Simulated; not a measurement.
# The substitutional impurity W_Al in AlN (P6_3mc) at charge 0, part 2 of 2

Aim: the structure, spin and electronic states of W_Al in AlN (P6_3mc) with charge 0. The model is a cell of 72 host atoms with 1 Al taken out and 1 W put in.

Plane-wave PAW DFT, r2SCAN; relaxation and single points of a defect supercell.

So far: The structure; Relaxing the atoms, r2SCAN.

## (2) Relaxing the atoms, r2SCAN (continued)

Level of this step: plane-wave PAW DFT, r2SCAN; relaxation of all atoms of a defect supercell; PAW set soft_1.

Relaxation path:

| step | energy less that of the first step (eV) | largest force component (eV/Å) |
| --- | --- | --- |
| 1 | 0.0000 | 4.3567 |
| 2 | -2.5429 | 1.1575 |
| 3 | -2.9754 | 1.9711 |
| 4 | -3.2111 | 0.2627 |
| 5 | -3.2236 | 0.6970 |
| 6 | -3.2772 | 0.4886 |
| 7 | -3.2771 | 0.7246 |
| 8 | -3.2772 | 0.4880 |
| 9 | -3.2740 | 0.7376 |
| 10 | -3.3211 | 0.5495 |
| 11 | -3.3379 | 0.1694 |
| 12 | -3.1977 | 2.0787 |
| 13 | -3.3446 | 0.0885 |
| 14 | -3.3460 | 0.0469 |
| 15 | -3.3461 | 0.0137 |
| 16 | -3.3461 | 0.0136 |

Relaxation steps 7, 9, 12 were tried and not accepted.

The atoms that moved most (Å, from the sites as typed, ahead of the random displacement, the mean shift of all atoms taken out):

| atom | dx | dy | dz | length |
| --- | --- | --- | --- | --- |
| W34 | -0.066 | 0.033 | -0.369 | 0.377 |
| N11 | -0.169 | -0.120 | -0.050 | 0.213 |
| N43 | 0.022 | 0.205 | -0.048 | 0.212 |
| N35 | 0.147 | -0.083 | -0.010 | 0.170 |
| N36 | 0.000 | 0.000 | 0.093 | 0.093 |
| Al9 | -0.057 | -0.029 | -0.037 | 0.074 |
| Al41 | -0.004 | 0.063 | -0.033 | 0.071 |
| Al2 | -0.017 | -0.051 | 0.034 | 0.064 |

The largest force component ends at 0.0136 eV/Å, within the tolerance of 0.02 eV/Å. The energy fell by 3.35 eV, counted from the randomly displaced start.

Neighbours of W34 at the end:

| atom | distance (Å) |
| --- | --- |
| N11 | 1.979 |
| N43 | 1.986 |
| N35 | 2.049 |
| N40 | 2.234 |
| N36 | 2.617 |
| Al9 | 2.820 |
| Al41 | 2.822 |
| Al33 | 2.850 |

## (3) Single point

The relaxed structure is kept and the sampling changed to a 2×2×2 shifted mesh. This run also reports how far each state near the gap is spread, and the spin density at the nuclei.

The sampling is now a 2×2×2 shifted mesh.

q0_M1.point/input.yaml

```yaml
crystal:
  checkpoint: "../q0_M1.relax.run"
  host: checkpoint
basis:
  ecutwfc: 500
  xc_grid: 2
hamiltonian:
  xc: r2scan
  pseudopotentials: { kind: paw, paw: { folder: soft_1 } }
kpoints:
  mp_grid: { grid: [2, 2, 2], shift: [0.5, 0.5, 0.5] }
magnetization:
  spin_polarized: true
  initial_magnetization: 1
  spin_locking: { lock_magnetization: hard }
scf:
  occupations: { method: fermi_dirac, width: 0.01 }
  max_iter: 60
output:
  forces: true
  eigenvalues: true
  charged_corrections:
    epsilon: [4.49, 4.49, 4.72]
    static_epsilon: [8.15, 8.15, 9.65]
    defect_position: [0.444444, 0.555556, 0.499602]
  eigenstates: { localisation: true }
  populations: true
  efg: {}
  band_densities: [{ bands: [v1, v1] }, { bands: [c1, c1] }]
  write_density: true
  write_potential: true
  volumetric_format: npy
  elf: true
checkpoint:
  read: "../q0_M1.relax.run"
  write: "../q0_M1.point.run"
  compress: false
  write_wavefunctions: false
  write_every: 100000
```

Command:

```
dft run input.yaml --threads 8 --pin off --max-ram 15073MiB --backend cpu --events-out ev --progress --plain --runs-dir out
```

Numbers of over 12 decimals in the logs are rounded to 6 here.

The log of the run:

```text
[...]
crystal.checkpoint: the structure is that of <dir>, a `relax` run, at its step 16: its result, under r2scan at a charge of 0 e; 72 atoms read, 1 with a starting moment; crystal.structure_sha256 for this input is
W: output.efg is read without spin–orbit coupling, which moves field gradients at and beside such atoms by some per cent and up to a factor of two; PAW files take it under magnetization.noncollinear and magnetization.spin_orbit
[...]
Crystal: 72 atoms, lattice volume = 748.907 Å³
Basis set: ecut = 500 eV, 18913 PW (Γ), exchange–correlation on 144×144×150 points (8 copies of the dense FFT grid, shifted against one another)
Bands: 222, of which v1, the nominal top of the filled ones, is band 150 counted from 1 (149 counted from 0)
Symmetry: 1 space group operations
[...]
k-points: 4 of 8 (time reversal used)
[...]
Stability of the state it starts from, as read at its close in the collinear treatment: not read, because the mixer in use, unlike msr1, does not test its closes by its own steps (another_mixer); its run was given moments
Starting moments: Σ|m| = 1 μB on 1 of 72 sites; this step starts from the density that it was given
[...]
SCF iter  10: F=-43276.533308 eV  HF=-43276.533308 eV  |F-HF|=1.79e-9  |Δ(HF+E_count)|=   1.45e-8  Δρ=7.87e-7 (↑6.44e-7 ↓7.87e-7)  dr2=1.33e-8  dr2_τ=1.02e-10  dr2_m=4.92e-10  M=1.000 μB ∫|m|=1.322 μB  ethr=1.71e-11  ⟨swp⟩=7.0  Hψ=7585  notcnv=0
SCF 1 converged in 10 iterations: F = -43276.533308 eV  dr2 = 1.33e-8
[...]
this state was not tested for a lower state beside it, because the mixer in use, unlike msr1, does not test its closes by its own steps (another_mixer; see scf.mixing.algorithm and scf.lower_state_search)
SCF converged after 10 iterations
Magnetization: 1.0000 μB (150.0000 up, 149.0000 down)
Absolute magnetization: 1.3334 μB (∫|ρ↑−ρ↓|, with the PAW one-centre terms)
[...]
Per-site moments (μB) at R_I (Å): [(0.00010037, 0.777531), (0.00159101, 0.766158), (-4.9395132776068844e-5, 0.778349), [... 69 left out ...]
Free energy (F): -43276.533308 eV
[...]
Internal energy: -43276.533308 eV  (E = F + TS)
E sigma→0 (E₀):  -43276.533308 eV
Fermi energy:    11.128211 (↑ 11.031076, ↓ 11.128211) eV
[...]
--- Forces (eV/Å), atoms counted from 1 ---
  atom   1  Al     0.02839027    -0.00829792    -0.02452750
  atom   2  Al     0.04580473    -0.01532846     0.02817792
  [... 8 atoms left out ...]
  atom  11  N      0.04304921     0.02306446    -0.01447811
  [... 1 atom left out ...]
  atom  13  Al     0.02356503    -0.02686292    -0.01024720
  [... 19 atoms left out ...]
  atom  33  Al     0.02031680    -0.01424118    -0.01356806
  atom  34  W     -0.07812926     0.05374819     0.01768391
  atom  35  N      0.08141504    -0.04648934     0.00899134
  atom  36  N     -0.03693134     0.02790985     0.02819829
  atom  37  Al     0.03696096    -0.01943791    -0.01628778
  [... 2 atoms left out ...]
  atom  40  N     -0.04995381     0.02542590    -0.00276078
  [... 2 atoms left out ...]
  atom  43  N     -0.00680969    -0.06720779    -0.02195381
  [... 1 atom left out ...]
  atom  45  Al     0.03458931    -0.00791966    -0.00540163
  [... 27 atoms left out ...]
  max |Σ_I F_I| component: 7.43e-2 eV/Å
--- PAW observables at the nuclei: V_zz in 10²¹ V/m², potentials from the cell's mean, atoms counted from 1 ---
  [... 20 lines on atoms farther from the defect left out ...]
  atom  11  N  V_zz =    +1.006282   η = 0.9006   by run symmetry: allowed
            electrostatic potential = -516.834737 V   contact ρ = 1411.559193 e/Å³   contact ρ_s (e/Å³): all electrons +0.037507, valence +0.095773
  [... 2 lines on atoms farther from the defect left out ...]
  atom  13  Al V_zz =    +0.984361   η = 0.7174   by run symmetry: allowed
[...]
atom  33  Al V_zz =    -0.625416   η = 0.5210   by run symmetry: allowed
[...]
atom  34  W  V_zz =    +9.567038   η = 0.8302   by run symmetry: allowed
[...]
atom  35  N  V_zz =    -1.825248   η = 0.1347   by run symmetry: allowed
[...]
atom  36  N  V_zz =    +2.590005   η = 0.2179   by run symmetry: allowed
[...]
atom  37  Al V_zz =    +1.158225   η = 0.8230   by run symmetry: allowed
[...]
atom  40  N  V_zz =    +2.121634   η = 0.4618   by run symmetry: allowed
[...]
atom  43  N  V_zz =    +1.012501   η = 0.9683   by run symmetry: allowed
[...]
atom  45  Al V_zz =    +1.004016   η = 0.7160   by run symmetry: allowed
[...]
--- Band table (eV; the first three rows and the last of 8) ---
[...]
[... further k-points left out ...]
--- Löwdin populations: 72 sites ---
  site symbol       q [e]    m [muB]
     0     Al      1.8638     0.0008
     1     Al      1.8815     0.0050
  [... 8 atoms left out ...]
    10      N      5.9383     0.0455
  [... 1 atom left out ...]
    12     Al      1.8787     0.0022
  [... 19 atoms left out ...]
    32     Al      1.8884     0.0069
    33      W     13.0597     0.8413
    34      N      5.9660    -0.0090
    35      N      6.0192     0.0090
    36     Al      1.8769    -0.0003
  [... 2 atoms left out ...]
    39      N      5.9784     0.0024
  [... 2 atoms left out ...]
    42      N      5.9420     0.0408
  [... 1 atom left out ...]
    44     Al      1.8785     0.0020
  [... 27 atoms left out ...]
  spilling = 0.008325 (of n_electrons = 299.000000)
--- Band densities, each state counted as filled ---
  window                                       electrons  max residual (eV)  cut levels
  bands: [v1, v1]                    1.000000 + 1.000000             2.2e-4           0
  bands: [c1, c1]                    1.000000 + 1.000000             4.4e-4           0
```

Run time: 2.1 min. Hardware: 8 threads of Arm Neoverse V1, shared host; peak memory 7.5 GiB.

Under r2SCAN at a 2×2×2 shifted mesh the largest force component on this structure is 0.08 eV/Å.

States next to the filling edge at the first k-point, on the run's own zero (eigenstates.tsv). The participation number counts the atoms that a state is spread over, of 72; bands count from 0.

| spin | band | energy (eV) | occupation | participation | largest share on | share |
| --- | --- | --- | --- | --- | --- | --- |
| down | 143 | 6.674 | 1.00 | 35.2 | N11 | 0.06 |
| down | 144 | 6.780 | 1.00 | 42.4 | N31 | 0.04 |
| down | 145 | 6.808 | 1.00 | 39.9 | N15 | 0.04 |
| down | 146 | 6.849 | 1.00 | 38.4 | N28 | 0.05 |
| down | 147 | 6.947 | 1.00 | 44.7 | N56 | 0.03 |
| down | 148 | 10.718 | 1.00 | 3.1 | W34 | 0.55 |
| down | 149 | 11.577 | 0.00 | 3.5 | W34 | 0.52 |
| down | 150 | 11.860 | 0.00 | 5.8 | W34 | 0.38 |
| down | 151 | 12.096 | 0.00 | 5.3 | W34 | 0.41 |
| down | 152 | 12.763 | 0.00 | 9.3 | W34 | 0.29 |
| down | 153 | 13.230 | 0.00 | 65.0 | Al1 | 0.03 |
| up | 144 | 6.775 | 1.00 | 41.6 | N31 | 0.04 |
| up | 145 | 6.795 | 1.00 | 40.7 | N15 | 0.04 |
| up | 146 | 6.842 | 1.00 | 38.2 | N28 | 0.04 |
| up | 147 | 6.939 | 1.00 | 44.4 | N56 | 0.03 |
| up | 148 | 10.049 | 1.00 | 2.9 | W34 | 0.57 |
| up | 149 | 10.417 | 1.00 | 2.9 | W34 | 0.57 |
| up | 150 | 11.645 | 0.00 | 5.3 | W34 | 0.40 |
| up | 151 | 11.980 | 0.00 | 5.1 | W34 | 0.41 |
| up | 152 | 12.493 | 0.00 | 7.6 | W34 | 0.32 |
| up | 153 | 13.214 | 0.00 | 65.4 | Al1 | 0.03 |
| up | 154 | 13.303 | 0.00 | 64.8 | Al38 | 0.03 |

Under r2SCAN at the first k-point of a 2×2×2 shifted mesh, the highest filled state is spin down, spread over 3 of 72 atoms, and the lowest empty one, 0.86 eV above it, is spin down, spread over 4 of 72 atoms.

Löwdin populations of the atoms near the centre, and their excess over far atoms of the same element, which can also hold differences between inequivalent host sites (the log counts sites from 0):

| atom | distance from the centre (Å) | electrons | excess |
| --- | --- | --- | --- |
| W34 | 0.38 | 13.060 | - |
| N40 | 1.86 | 5.978 | -0.092 |
| N35 | 2.05 | 5.966 | -0.104 |
| N11 | 2.10 | 5.938 | -0.132 |
| N43 | 2.10 | 5.942 | -0.128 |
| N36 | 2.99 | 6.019 | -0.051 |
| Al37 | 3.04 | 1.877 | 0.014 |
| Al13 | 3.04 | 1.879 | 0.016 |

The largest moments in the atoms' spheres: W34 0.37, N11 0.04, N43 0.03, N36 0.01, N35 0.00, N40 0.00 μB.

Isotropic hyperfine couplings from the contact spin densities (Fermi contact term with core polarisation, no dipolar part), the largest:

| atom | isotope | distance from the centre (Å) | contact spin density (e/Å³) | A (MHz) |
| --- | --- | --- | --- | --- |
| W34 | 183W | 0.38 | -3.53 | -98.6 |
| Al10 | 27Al | 3.14 | 0.133 | 22.9 |
| Al42 | 27Al | 3.14 | 0.133 | 22.9 |
| Al9 | 27Al | 3.13 | 0.103 | 17.8 |
| Al41 | 27Al | 3.14 | 0.0913 | 15.8 |
| Al2 | 27Al | 3.16 | 0.0808 | 13.9 |
| Al66 | 27Al | 3.16 | 0.0772 | 13.3 |
| Al26 | 27Al | 3.14 | 0.0626 | 10.8 |
| Al58 | 27Al | 3.14 | 0.0545 | 9.4 |
| Al13 | 27Al | 3.04 | 0.0519 | 9.0 |

Spin density in the ac plane at fractional y = 0.556, through the centre, with atoms of Al and N and W within 0.45 Å of it.

Ten even steps from '0' (-0.01 e/Å³) to '9' (0.20 e/Å³), each cell a mean:
```
00000000000000000000000000
00000000000000000000000000
00000000000000000000000000
00000000000000000000000000
00000000000000000000000000
00000000000000000000000000
00000000000000000000000000
00000000000000000000000000
00000000000000000000000000
00000000000000000000000000
00000000013111100000000000
00000000049455100000000000
00000000025543100000000000
00000000134323210000000000
00000000133123210000000000
00000000111011110000000000
00000000000000000000000000
00000000000000000000000000
00000000000000000000000000
00000000000000000000000000
00000000000000000000000000
00000000000000000000000000
00000000000000000000000000
00000000000000000000000000
```
Columns run along a (9.3 Å), rows up along c (10.0 Å). Atoms in or near the plane, at fractional coordinates: Al at (0.11, 0.50), N at (0.11, 0.19), Al at (0.11, 0.00), N at (0.11, 0.69), W at (0.44, 0.46), N at (0.44, 0.20), Al at (0.44, 0.00), N at (0.45, 0.69), Al at (0.78, 0.50), N at (0.78, 0.19), Al at (0.78, 0.00), N at (0.78, 0.69).

Valence density in the ac plane at fractional y = 0.556, through the centre, with atoms of Al and N and W within 0.45 Å of it. It is the smooth field of the valence electrons, not physical close to the nuclei.

Values in e/Å³, 13 rows by 16 columns, each cell a mean:
```
0.3 0.1 0.1 0.4 0.5 0.4 0.2 0.1 0.3 0.5 0.5 0.2 0.1 0.2 0.4 0.5
0.2 0.1 0.1 0.2 0.3 0.2 0.1 0.1 0.2 0.3 0.2 0.1 0.1 0.1 0.2 0.3
0.2 0.4 0.4 0.2 0.1 0.2 0.3 0.3 0.2 0.1 0.1 0.3 0.4 0.3 0.2 0.1
0.7 2.5 2.3 0.6 0.2 0.4 1.8 2.5 1.1 0.2 0.3 1.2 2.8 1.8 0.4 0.2
0.5 2.0 1.8 0.4 0.1 0.3 1.5 2.2 0.8 0.2 0.2 0.9 2.2 1.3 0.3 0.1
0.2 0.3 0.3 0.2 0.1 0.2 0.7 0.9 0.4 0.1 0.1 0.2 0.3 0.2 0.1 0.1
0.3 0.1 0.1 0.3 0.3 0.8 4.1 4.8 1.7 0.3 0.3 0.2 0.1 0.1 0.4 0.4
0.3 0.1 0.1 0.3 0.4 0.7 3.1 3.8 1.3 0.4 0.3 0.2 0.1 0.2 0.4 0.4
0.1 0.1 0.1 0.1 0.2 0.2 0.3 0.4 0.3 0.2 0.1 0.1 0.1 0.1 0.2 0.2
0.4 1.2 1.0 0.4 0.2 0.3 1.1 1.6 0.7 0.2 0.2 0.6 1.3 0.8 0.3 0.2
0.8 2.9 2.7 0.6 0.2 0.4 2.1 3.0 1.1 0.2 0.3 1.4 3.2 2.0 0.4 0.2
0.3 1.0 0.9 0.3 0.1 0.2 0.5 0.7 0.3 0.1 0.1 0.5 1.0 0.6 0.2 0.1
0.2 0.1 0.1 0.2 0.2 0.2 0.1 0.1 0.2 0.2 0.2 0.2 0.1 0.1 0.2 0.2
```
Columns run along a (9.3 Å), rows up along c (10.0 Å). Atoms in or near the plane, at fractional coordinates: Al at (0.11, 0.50), N at (0.11, 0.19), Al at (0.11, 0.00), N at (0.11, 0.69), W at (0.44, 0.46), N at (0.44, 0.20), Al at (0.44, 0.00), N at (0.45, 0.69), Al at (0.78, 0.50), N at (0.78, 0.19), Al at (0.78, 0.00), N at (0.78, 0.69).

ELF in the ac plane at fractional y = 0.556, through the centre, with atoms of Al and N and W within 0.45 Å of it. It is the smooth field of the valence electrons, not physical close to the nuclei.

Ten even steps from '_' (0.02) to '@' (0.85), each cell a mean:
```
%%--____..##%%%%%%##..____--%%%%%%%%++______++%%%%%%
##==____::##%%%%%%##::____==##%%%%%%++..__..++%%%%%%
++::____..==**##**==..____::++**##++--..__..--++****
....______..--==--..______..::--==::..______..::----
::==++++==--......::--====--::......--==++++--::....
##%%%%%%@@%%==..==##%%%%%%%%##::..++%%@@%%@@%%++..::
@@@@**==@@@@++..++@@@@++**@@@@==::##@@##==##@@##::--
%%@@==--%%@@++..++@@%%::==@@%%--::##@@##::**@@##::--
**@@@@@@@@##--__--**%%%%%%%%**::..==%%@@@@@@%%++....
--##@@@@%%==..__..--++****==::____::++%%@@@@**::____
....::::......::::----::----::..........::....::::::
++..______--++==::++%%**####::--++++::__..__::**####
%%--____..**##++::==**..++**::++##%%++______++%%%%%%
##==____::**##++::==##++##**::++####++..__..++%%%%%%
++::____..--====--==++==++++--==++++--..__..--++##**
::________..::::::::..__..::::::::::..______..::==--
::--====--::....::--==++++==--......--======--......
##%%%%%%%%##--..==##%%%%%%%%##::..++%%%%%%%%%%++..::
@@@@**++@@@@++..++@@%%--++@@%%--::##@@%%==%%@@##::--
%%@@==--%%@@++..++@@%%==++@@%%--::##@@**::**@@##::--
##@@@@%%@@##--..--##@@@@@@%%**....++%%@@%%@@%%++..::
--##@@@@%%==..__..--##%%%%**::____::**@@@@@@**::____
....::::::..::::::..........::::::::..::::::....::::
++..______==**####==__..__..**####**::__..__::**####
```
Columns run along a (9.3 Å), rows up along c (10.0 Å). Atoms in or near the plane, at fractional coordinates: Al at (0.11, 0.50), N at (0.11, 0.19), Al at (0.11, 0.00), N at (0.11, 0.69), W at (0.44, 0.46), N at (0.44, 0.20), Al at (0.44, 0.00), N at (0.45, 0.69), Al at (0.78, 0.50), N at (0.78, 0.19), Al at (0.78, 0.00), N at (0.78, 0.69).

From the caveats of place-levels on the r2SCAN run of this state at a 2×2×2 shifted mesh, each cut to its opening words:

- charge 0 (1 μB): its displacements don't fall off away from the defect: farther atoms stand 0.013 Å off the host's places
- charge 0 (1 μB): flagged: stability check not made

## (4) Results

```
charge                                                                 : 0
total moment                                                           : 1.00 μB, locked in the input
energy over the lowest state of this charge, uncorrected               : 0.09 eV
energy gained in the first finished relaxation of this state as set up : 3.35 eV, from the randomly displaced start
largest displacement from the ideal sites                              : 0.38 Å
neighbours of W34                                                      : N 1.98, N 1.99, N 2.05, N 2.23, N 2.62, Al 2.82, Al 2.82, Al 2.85 Å
move of W34 off its site                                               : 0.38 Å
highest filled state at the first k-point                              : spin down, spread over 3 of 72 atoms
lowest empty state at the first k-point                                : 0.86 eV above it, spin down, spread over 4 of 72 atoms
largest contact hyperfine coupling                                     : -99 MHz (183W, W34)
```

In words: At charge 0 the cell relaxes by 3.35 eV from its start (a figure that depends in part on that start) in its first finished relaxation; after the last one (r2SCAN) atoms stand up to 0.38 Å from the ideal sites; at the first k-point the highest filled state is spread over 3 of 72 atoms and the lowest empty one lies 0.86 eV above it. place-levels (r2SCAN) holds charge 0 at 3 μB (lowest) and 1 μB (0.09 eV over the lowest), and puts (+1/0) at 3.50 eV and (0/−1) at 4.06 eV above the valence top, with a gap of 4.88 eV. Another run of this charge, with another spin or start, lies 0.09 eV lower under r2SCAN at a 2×2×2 shifted mesh, a margin that sampling or further relaxation can turn. The energy fell by 3.346 eV from the randomly displaced start; against the sites as typed, W34 ends farthest off, by 0.38 Å, once the mean shift is taken out. What this leaves open: r2SCAN makes the gap too small and tends to spread out bound carriers; spin–orbit coupling, which can matter with heavy atoms, is left out.

[Logs are printed without paths, hosts, clocks, repeated set-up lines and the standing remarks that a program may print on its own settings, such as how far it seeks lower states.]

[Hosts, paths, dates, database ids (printed as entryN), source tags and the programs' standing remarks are cut or masked in the printed files.]

[A defect's name tells the site on which it was built; relaxed atoms can leave that site.]

[For some hosts the program warned that the k-mesh of the response run may be too coarse for force constants and the static dielectric constant; such warnings are not shown here.]
